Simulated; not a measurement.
**Optical response of BaS**

Aim: the dielectric function of BaS, and the optical constants that follow from it.

Method: DFT, PBE, plane-wave PAW, default files, scalar-relativistic, independent-particle optical response without local fields.

**1. Starting point**

It takes space group Fm-3m (No. 225, cubic). The conventional cell has a = 6.388 Å, b = 6.388 Å, c = 6.388 Å, α = 90.00°, β = 90.00°, γ = 90.00°. Ba has 6 S at 3.19 Å nearest. Nearest to S lie 6 Ba at 3.19 Å. Farther neighbours and most contacts between anions are not listed.

Structure file:

```cif
data_structure
_symmetry_space_group_name_H-M 'Fm-3m'
_symmetry_Int_Tables_number 225
_cell_length_a 6.3875
_cell_length_b 6.3875
_cell_length_c 6.3875
_cell_angle_alpha 90.000
_cell_angle_beta 90.000
_cell_angle_gamma 90.000
_cell_volume 260.61
loop_
_atom_site_label
_atom_site_type_symbol
_atom_site_symmetry_multiplicity
_atom_site_Wyckoff_symbol
_atom_site_fract_x
_atom_site_fract_y
_atom_site_fract_z
_atom_site_occupancy
Ba1 Ba 4 a 0.00000 0.00000 0.00000 1
S1 S 4 b 0.50000 0.00000 0.00000 1
```

**2. Ground state and bands**

First the ground state: is it a metal or has it a gap?

This step: DFT, PBE, plane-wave PAW, default files, scalar-relativistic, ground state.

input.yaml

```yaml
crystal:
  lattice:
    - [0.0, 3.19375, 3.19375]
    - [3.19375, 0.0, 3.19375]
    - [3.19375, 3.19375, 0.0]
  atoms:
    - { symbol: Ba, position: [0.0, 0.0, 0.0] }
    - { symbol: S, position: [0.5, 0.5, 0.5] }
kpoints:
  mp_grid: { grid: [6, 6, 6] }
  band_path:
    path:
      - [[0.0, 0.0, 0.0], [0.5, 0.0, 0.5], [0.5, 0.25, 0.75], [0.375, 0.375, 0.75], [0.0, 0.0, 0.0], [0.5, 0.5, 0.5], [0.625, 0.25, 0.625], [0.5, 0.25, 0.75], [0.5, 0.5, 0.5], [0.375, 0.375, 0.75]]
      - [[0.625, 0.25, 0.625], [0.5, 0.0, 0.5]]
    npoints: 6
scf:
  occupations: { method: fermi_dirac, width: 0.05 }
  n_extra_bands: 6
hamiltonian:
  xc: pbe
  pseudopotentials: { kind: paw }
output:
  forces: true
  stress: true
  populations: true
  write_bands: true
  write_density: true
  write_potential: true
  elf: true
  volumetric_format: npy
```

Command:

```bash
$ dft run input.yaml --threads 4 --pin off --max-ram 8192MiB --backend cpu --events-out ev --progress --plain --runs-dir out
```

Numbers of over 12 decimals in the logs are rounded to 6 here.

Output:

```text
scf.n_extra_bands = 6 over 8 filled bands (N_el = 16.0): the run solves 14 bands
Engine: dft, x86_64-unknown-linux-gnu
Pseudopotentials: kind: paw
Pseudopotential: Ba, paw, valence charge 10, recommended cutoff 420 eV (normal), Ba.paw
Pseudopotential: S, paw, valence charge 6, recommended cutoff 420 eV (normal), S.paw
Functional definition: PBE
  parameter kappa = 0.804
  parameter beta = 0.066725
  exchange = pbe_x(kappa = kappa, mu = beta*pi^2/3)
  correlation = pbe_c(beta = beta)
Crystal: 2 atoms, lattice volume = 65.153 Å³
Basis set: ecut = 420 eV, 1243 PW (Γ), exchange–correlation on 64×64×64 points (8 copies of the dense FFT grid, shifted against one another)
Bands: 14, of which v1, the nominal top of the filled ones, is band 8 counted from 1 (7 counted from 0)
Symmetry: 48 space group operations
Space group: Fm-3m (ITA 225), of the structure as read, at distance tolerance 4.0e-5 Å
k-points: 16 of 216
Non-local potential: Ba, projectors of the file, l = 0: 3, l = 1: 2, l = 2: 2, l = 3: 2
Non-local potential: S, projectors of the file, l = 0: 2, l = 1: 2, l = 2: 2
PAW form: soft (Blöchl's): semilocal exchange-correlation on the pseudo side does not see the compensation charge
PAW one-centre angular grid: Ba, 194 points (default); XC on 64 Gauss nodes
PAW one-centre angular grid: S, 110 points (default); XC on 64 Gauss nodes
Initial density: superposition of atomic densities (neutral atoms: chi_scale 0, normalization atom), corrected by the library's trained network
Initial wavefunctions: pseudopotential atomic-orbital guess
Functional: x = pbe(κ = 0.804, μ = 0.219515), c = pbe(β = 0.066725)
SCF iter   1: F=—  HF=-6855.860995 eV  |F-HF|=—  |Δ(HF+E_count)|=         —  Δρ=6.96e-4  dr2=7.50e-4  ethr=1.77e-3  ⟨swp⟩=10.1  Hψ=1888  notcnv=0  defer=2
preconditioner: auto → none  [insulator: Δε(μ)=2.178 eV  Ē_g=12.662 eV  σ=0.050 eV  W_gap=1.00  n_scr=14 (ndim 8)  ℏωp=17.2 eV  f_vac=0.000  D(μ)=0.00/eV (n_scr^D=0)  ε∞_Penn≈2.8]
SCF iter   2: F=—  HF=-6855.860772 eV  |F-HF|=—  |Δ(HF+E_count)|=   2.23e-4  Δρ=2.20e-4  dr2=2.17e-5  ethr=4.69e-6  ⟨swp⟩=2.2  Hψ=454  notcnv=0  defer=10
SCF iter   3: F=—  HF=-6855.860783 eV  |F-HF|=—  |Δ(HF+E_count)|=   1.07e-5  Δρ=9.91e-5  dr2=4.74e-6  ethr=1.36e-7  ⟨swp⟩=2.4  Hψ=313  notcnv=0  defer=10
SCF iter   4: F=—  HF=-6855.860788 eV  |F-HF|=—  |Δ(HF+E_count)|=   5.61e-6  Δρ=1.33e-5  dr2=1.90e-7  ethr=2.97e-8  ⟨swp⟩=3.0  Hψ=327  notcnv=0  defer=10
iter 5 did not close the SCF: its close was put off for the readings that it lacked (scf_convergence_deferred on its scf_iter line)
SCF iter   5: F=-6855.860788 eV  HF=-6855.860788 eV  |F-HF|=2.73e-8  |Δ(HF+E_count)|=   1.75e-8  Δρ=4.95e-6  dr2=3.66e-8  ethr=1.19e-9  ⟨swp⟩=2.0  Hψ=261  notcnv=0  defer=10
SCF iter   6: F=-6855.860788 eV  HF=-6855.860788 eV  |F-HF|=2.40e-10  |Δ(HF+E_count)|=   8.05e-9  Δρ=7.70e-7  dr2=5.20e-10  ethr=2.29e-10  ⟨swp⟩=10.3  Hψ=1746  notcnv=0
SCF 1 converged in 6 iterations: F = -6855.860788 eV  dr2 = 5.20e-10
  greatest PAW one-centre occupation: 0.955 electrons in one spin orbital (limit 2), on the Ba atom at site 0 (counted from 0), in its partial waves of l = 0
NSCF: frozen V_eff on 62 k-points
SCF converged after 6 iterations
Free energy (F): -6855.860788 eV
Harris-Foulkes:  -6855.860788 eV  (|F-HF|=2.40e-10)
Internal energy: -6855.860788 eV  (E = F + TS)
E sigma→0 (E₀):  -6855.860788 eV
Fermi energy:    6.912065 eV
--- Per-component energies (eV) ---
  E_band       = -50.914291
  E_kinetic    = 276.533863
  E_local      = -402.117845  (includes V_loc(G=0)·N_el)
  E_nonlocal   = 85.192280
  E_hartree    = 127.587500
  E_xc         = -266.704336
  E_vxc        = -224.986803  (∫ρ·V_xc dr)
  E_paw        = -5826.114685  (= ΣΔE_a)
  E_vpaw       = -40.710568  (= ΣTr[D̂ρ^β])
  E_aug_tail   = -0.000000  (compensation charges beyond the density's cutoff)
  E_ewald      = -850.237565
  E_smearing   = -0.000000  (= −TS)
  E_closure    = -0.000000  (closes the sum)
  Σ components = -6855.860788   (vs F -6855.860788, Δ=0.00e0)
--- Forces (eV/Å), atoms counted from 1 ---
  atom   1  Ba    -0.00000000     0.00000000    -0.00000000
  atom   2  S      0.00000000     0.00000000     0.00000000
  max |Σ_I F_I| component: 8.18e-30 eV/Å
--- Stress (GPa, compression-positive) ---
        0.835943       0.000000      -0.000000
        0.000000       0.835943      -0.000000
        0.000000      -0.000000       0.835943
  P = ⅓ Tr σ = 0.8359 GPa (8.359 kbar)
--- Band table (eV; the first three rows and the last of 16) ---
  k-point 0: bands = [... 4 lower, -4.4988, 5.7905, 5.7905, 5.7905, 9.4800, 9.7567, 9.7567, 9.7567, ... 2 higher]
  k-point 1: bands = [... 4 lower, -4.0098, 5.1717, 5.4756, 5.4756, 9.7561, 10.1428, 10.1428, 10.4390, ... 2 higher]
  k-point 2: bands = [... 4 lower, -3.4600, 4.2929, 4.9826, 4.9826, 10.2545, 11.1866, 11.1866, 11.8978, ... 2 higher]
  k-point 15: bands = [... 4 lower, -3.9748, 4.9472, 5.3350, 5.4636, 9.0414, 11.2951, 12.0527, 12.8147, ... 2 higher]
--- Löwdin populations: 2 sites ---
  site symbol       q [e]
     0     Ba      8.3985
     1      S      7.3169
  spilling = 0.017786 (of n_electrons = 16.000000)
```

Wall time 0.57 s (4 threads of AMD EPYC 9R14 (Zen 4), shared host); peak memory 0.4 GiB.

Numbers from this step:

| Item | Value |
| --- | --- |
| free energy | -6855.8608 eV |
| Fermi energy | 6.912 eV |
| gap by band count | 2.206 eV |
| electrons | 16 |
| symmetry operations | 48 |
| pressure | 0.8359 GPa |
| gap on the k-mesh | 2.206 eV |
| volume | 65.15 Å³ |
| gap on the path | 2.206 eV |
| least direct gap on the path | 2.311 eV |

There is a gap, 2.21 eV on the path, so no carriers' term is needed. The cell is left with a pressure of 0.8 GPa, as it stands unrelaxed at this level.

The electronic bands at the labelled points (eV, zero at the Fermi level; v1 is the highest filled band, c1 the lowest empty one):

```
    point      v4     v3     v2     v1    c1    c2    c3    c4
        Γ  -11.41  -1.12  -1.12  -1.12  2.57  2.85  2.85  2.85
  halfway  -10.80  -2.35  -1.26  -1.26  1.76  3.66  4.25  4.63
        X  -11.32  -1.57  -1.23  -1.23  1.08  4.90  5.00  6.48
  halfway  -11.02  -1.74  -1.58  -1.38  1.71  5.00  5.06  5.83
        W  -10.77  -2.18  -1.54  -1.54  3.17  3.17  5.25  5.80
  halfway  -10.79  -2.10  -1.58  -1.58  2.48  4.09  5.36  5.91
        K  -10.81  -2.00  -1.67  -1.59  2.22  4.80  5.55  5.62
  halfway  -10.53  -2.46  -1.95  -1.41  2.96  3.64  3.95  4.81
        Γ  -11.41  -1.12  -1.12  -1.12  2.57  2.85  2.85  2.85
  halfway  -10.62  -2.22  -1.70  -1.70  3.00  3.69  3.69  4.35
        L  -10.16  -2.98  -2.13  -2.13  4.43  4.51  5.29  5.29
  halfway  -10.40  -2.61  -1.99  -1.89  3.46  4.29  5.22  5.85
        U  -10.81  -2.00  -1.67  -1.59  2.22  4.80  5.55  5.62
  halfway  -10.79  -2.10  -1.58  -1.58  2.48  4.09  5.36  5.91
        W  -10.77  -2.18  -1.54  -1.54  3.17  3.17  5.25  5.80
  halfway  -10.46  -2.53  -1.92  -1.84  3.57  3.77  5.58  5.78
        L  -10.16  -2.98  -2.13  -2.13  4.43  4.51  5.29  5.29
  halfway  -10.40  -2.61  -1.99  -1.89  3.46  4.29  5.22  5.85
        K  -10.81  -2.00  -1.67  -1.59  2.22  4.80  5.55  5.62
jump to U  -10.81  -2.00  -1.67  -1.59  2.22  4.80  5.55  5.62
  halfway  -11.14  -1.57  -1.49  -1.37  1.41  5.25  5.30  5.70
        X  -11.32  -1.57  -1.23  -1.23  1.08  4.90  5.00  6.48
```

The electronic bands as a text plot (rows in eV, shown from -9.1 to 3.8 only):

```
    3.5 |+ +++       ++   ++++++  + ++++    +      +++     +
    3.0 |++++         +      ++++++++++      +    ++        +
    2.4 |++++        + +++        +           ++++           +
    1.9 |    +      +                                         +
    1.3 |     ++++++                                           ++
    0.8 |
    0.3 |
   -0.3 |
   -0.8 |
   -1.3 |*****************************         *****         ****
   -1.9 |  **   *   ** *********    *************  ************
   -2.4 |    ***      *   *****       **    ***  *****     **
   -2.9 |                               ****          *****
   -3.5 |
   -4.0 |
   -4.6 |
   -5.1 |
   -5.6 |
   -6.2 |
   -6.7 |
   -7.2 |
   -7.8 |
   -8.3 |
   -8.9 |
         Γ       X    W  K        Γ      L     U  W     L   K|U X
```

Valence density in the ac plane of the conventional cell at fractional y = 0.000, with atoms of Ba and S within 0.2 Å of it. It is the smooth field of the valence electrons, not physical close to the nuclei.

Ten even steps from '0' (0.0 e/Å³) to '9' (1.3 e/Å³), each cell a mean:
```
498311376475201596
995100257763100379
642000123431000135
110000001110000001
100000001100000000
211000013321000012
642100258873100135
774101499897201367
176211694288311474
475201596498311376
763100379995100257
431000135642000123
110000001110000001
100000000100000001
321000012211000013
873100135642100258
897201367774101499
288311474176211694
```

ELF in the ac plane of the conventional cell at fractional y = 0.000, with atoms of Ba and S within 0.2 Å of it. It is the smooth field of the valence electrons, not physical close to the nuclei.

Values, 10 rows by 16 columns, each cell a mean:
```
0.39 0.73 0.79 0.30 0.28 0.75 0.83 0.59 0.50 0.77 0.83 0.49 0.18 0.62 0.81 0.50
0.68 0.60 0.35 0.08 0.17 0.52 0.70 0.75 0.75 0.73 0.62 0.30 0.07 0.23 0.52 0.66
0.32 0.29 0.21 0.10 0.05 0.10 0.18 0.26 0.28 0.23 0.13 0.06 0.06 0.16 0.26 0.31
0.81 0.81 0.72 0.38 0.09 0.33 0.69 0.78 0.77 0.74 0.52 0.14 0.20 0.62 0.79 0.82
0.30 0.70 0.83 0.50 0.19 0.67 0.79 0.34 0.20 0.62 0.81 0.34 0.29 0.76 0.82 0.46
0.50 0.77 0.83 0.49 0.18 0.62 0.81 0.50 0.39 0.73 0.79 0.30 0.28 0.75 0.83 0.59
0.75 0.73 0.62 0.30 0.07 0.23 0.52 0.66 0.68 0.60 0.35 0.08 0.17 0.52 0.70 0.75
0.28 0.23 0.13 0.06 0.06 0.16 0.26 0.31 0.32 0.29 0.21 0.10 0.05 0.10 0.18 0.26
0.77 0.74 0.52 0.14 0.20 0.62 0.79 0.82 0.81 0.81 0.72 0.38 0.09 0.33 0.69 0.78
0.20 0.62 0.81 0.34 0.29 0.76 0.82 0.46 0.30 0.70 0.83 0.50 0.19 0.67 0.79 0.34
```

[end of part 1 of 2]

[Logs are printed without paths, hosts, clocks, repeated set-up lines and the standing remarks that a program may print on its own settings, such as how far it seeks lower states.]

[Hosts, paths, dates, database ids (printed as entryN), source tags and the programs' standing remarks are cut or masked in the printed files.]
